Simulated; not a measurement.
# Monolayer T-SnS2, strain +4 %: surface electronic structure, part 3 of 3

Wanted: the bands by layer, the work function or ionisation potential, and valence spectra of monolayer T-SnS2, strain +4 %. Spin–orbit coupling is left out of the bands unless a step names it.

DFT, PBEsol, plane-wave PAW, scalar-relativistic; PAW set soft_1.

So far, gap on the k-mesh (eV): step 3 (relaxing the atoms) 1.62.

The database entry behind the starting cell differs from later determinations by our own check (c about 0.5 % short), so it need not match the best structure at ambient conditions.

## Step 4: Bands by layer (continued)

The broadened DOS, unweighted empty DOS by E, zero at the valence-band maximum; read off at these points:

```
E (eV)  broadened DOS, unweighted empty DOS (states/eV/cell)
 -0.96                                                     0
 -0.76                                                     0
 -0.56                                                     0
 -0.26                                                     0
 -0.06                                                     0
  0.04                                                     0
  0.14                                                     0
  0.34                                                     0
  0.54                                                     0
  0.84                                                4.4e-4
  1.04                                               0.00624
  1.24                                                0.0459
  1.44                                                 0.187
  1.64                                                 0.464
  1.84                                                 0.781
  2.14                                                  1.20
  2.34                                                  1.69
  2.54                                                  2.10
  2.74                                                  1.82
  2.94                                                 0.932
  3.24                                                 0.122
  3.44                                                0.0646
  3.64                                                 0.118
  3.84                                                 0.175
  4.04                                                 0.221
  4.34                                                 0.451
  4.54                                                 0.762
  4.74                                                  1.25
  4.94                                                  1.69
  5.14                                                  1.73
  5.34                                                  1.50
  5.64                                                  1.64
  5.84                                                  1.79
  6.04                                                  2.24
  6.24                                                  3.27
  6.44                                                  4.17
  6.64                                                  4.42
  6.74                                                  4.35
  6.94                                                  4.12
  7.14                                                  3.75
```

The spectra weight each projected shell by its atomic cross section (Dirac–Hartree–Slater) and angular factor, for linear light with the analyser at 10° from the polarisation. Broadening, on top of any smearing of the DOS itself: a Gaussian of 0.1 eV and a Lorentzian of 0.05 eV plus 0.05 times the binding energy (full widths), Fermi edge at 77 K. Each atom is damped by exp[−depth/(λ cos θ)], θ = 60° from the normal, λ from the universal curve. Curves are cut 10 eV under the photon energy, above any shell that the free atom's threshold puts out of reach, or at the lower edge of the window: 9.8 eV at 21.2 eV, 22.5 eV at 40.8 eV, 22.5 eV at 1486.7 eV, 22.5 eV at 8047.8 eV and 22.5 eV at 9251.7 eV. Dipole terms alone, which is rough above 3 keV; no background, satellites or final-state effects.

Share of each shell in the spectrum's area (%), by photon energy:

```
shell  21.2 eV  40.8 eV  1486.7 eV  8047.8 eV  9251.7 eV
 S 3s      0.0     14.8       10.2       26.8       28.7
 S 3p     91.7      9.2        4.8        1.8        1.7
Sn 5s      0.0      0.9        2.2       14.7       17.2
Sn 5p      8.3      1.9        1.9        6.4        6.7
Sn 4d      0.0     73.2       80.8       50.3       45.7
```

Cross sections used, in Mb an electron:

```
shell  21.2 eV  40.8 eV  1486.7 eV  8047.8 eV  9251.7 eV
 S 3s        -     0.21     9.8e-4     1.5e-5     1.0e-5
 S 3p      1.1     0.14     2.5e-4     8.4e-7     5.0e-7
Sn 5s   0.0091    0.048     6.1e-4     2.4e-5     1.8e-5
Sn 5p     0.64    0.081     3.7e-4     7.9e-6     5.4e-6
Sn 4d        -      1.2     0.0037     1.7e-5     1.0e-5
```

Regions along c: top from 10.0 to 14.4 Å, middle from 8.4 to 9.6 Å.

States with weight above 0.08 nearest the zero at K of the zone, within the window kept, -6.8 to 5.6 eV (levels that the program groups as degenerate share a row):

```
E (eV)  weight, total  weight, top  weight, middle
 -6.83           1.00         0.15            0.40
 -3.31           2.00         0.54            0.52
 -2.82           1.00         0.34            0.07
 -0.31           2.00         0.67            0.28
  2.82           1.00         0.34            0.20
```

States with weight above 0.08 nearest the zero at Γ of the zone, within the window kept, -6.8 to 5.6 eV (levels that the program groups as degenerate share a row):

```
E (eV)  weight, total  weight, top  weight, middle
 -4.46           1.00         0.29            0.30
 -0.57           2.00         0.62            0.28
 -0.37           1.00         0.31            0.16
 -0.19           2.00         0.68            0.22
  2.04           1.00         0.21            0.25
  3.47           1.00         0.24            0.19
  5.17           2.00         0.38            0.79
```

States with weight above 0.08 nearest the zero at M of the zone, within the window kept, -6.8 to 5.6 eV (levels that the program groups as degenerate share a row):

```
E (eV)  weight, total  weight, top  weight, middle
 -6.55           1.00         0.19            0.34
 -3.96           1.00         0.29            0.19
 -2.28           1.00         0.25            0.24
 -1.62           1.00         0.32            0.21
 -0.20           1.00         0.30            0.19
 -0.17           1.00         0.38            0.05
  1.60           1.00         0.29            0.23
  4.74           1.00         0.27            0.15
```

The largest force component on a free atom is 0.038 eV/Å, a little over the usual target of 0.03 eV/Å.

## Step 5: Results

* ionisation potential: 7.00 eV
* electron affinity (Kohn–Sham): 5.40 eV

**Reading.** The valence top of monolayer T-SnS2, strain +4 % lies 7.00 eV below the vacuum and the lowest empty level 5.40 eV. The gap on the path is indirect, from a point between K and Γ to M. The scalar-relativistic gap is 0.23 eV wider than in the crystal as given, the usual direction, since the bands that disperse along the stacking narrow in few sheets; relaxation of the sheet may add to it. At 21.2 eV the valence spectrum has its highest listed peaks within 9.35 eV at 0.1 eV (S 3p), 1.6 eV (S 3p), 2.0 eV (S 3p) and 2.4 eV (S 3p). At 1486.7 eV the valence spectrum has its highest listed peaks within 13 eV at 0.1 eV (S 3p), 1.6 eV (S 3p), 2.4 eV (mixed, S 3p leading), 6.5 eV (Sn 5s) and 10.8 eV (S 3s), and the deeper Sn 4d line at 20.5 eV is higher still (without the spin–orbit splitting that a measurement shows). The shell named is the one with most of the intensity, cross sections included, not always the one with most states there. In the main run, from 1486.7 eV towards hard X-rays the S 3s share grows by 18 points, as its cross section falls more slowly with photon energy than those of the shells it gains on. The strain counts from the parent's lattice, not from this functional's own. Semilocal functionals put filled localised shells such as Sn 4d too near the top of the filled states. Spin–orbit coupling is left out, which matters for the heavy atoms here. The affinity uses the Kohn–Sham gap, which is too small, so the true affinity is lower and the true ionisation potential usually higher.

Run times and hardware (SnS2, 3 atoms, cutoff 420 eV), on shared hosts:

| run | level | k-mesh | hardware | wall time |
| --- | --- | --- | --- | --- |
| relaxation of atoms | PBEsol+D3(BJ) | 6×6×1 | 4 threads of Intel Xeon at 2.50GHz (Skylake/Cascade Lake) | 10 s |
| SCF, states at listed k-points and DOS | PBEsol | 12×12×1 | 4 threads of Intel Xeon at 2.50GHz (Skylake/Cascade Lake) | 14 s |
| SCF | PBEsol | 6×6×4 | 4 threads of Intel Xeon Platinum 8375C at 2.90GHz (Ice Lake) | 0.5 s |

[Logs are printed without paths, hosts, clocks, repeated set-up lines and the standing remarks that a program may print on its own settings, such as how far it seeks lower states.]

[Hosts, paths, dates, database ids (printed as entryN), source tags and the programs' standing remarks are cut or masked in the printed files.]

[Maps of the electrostatic potential energy from the program leave out the sawtooth potential of an applied field or a dipole correction, so their vacuum need not be flat; work functions include it.]
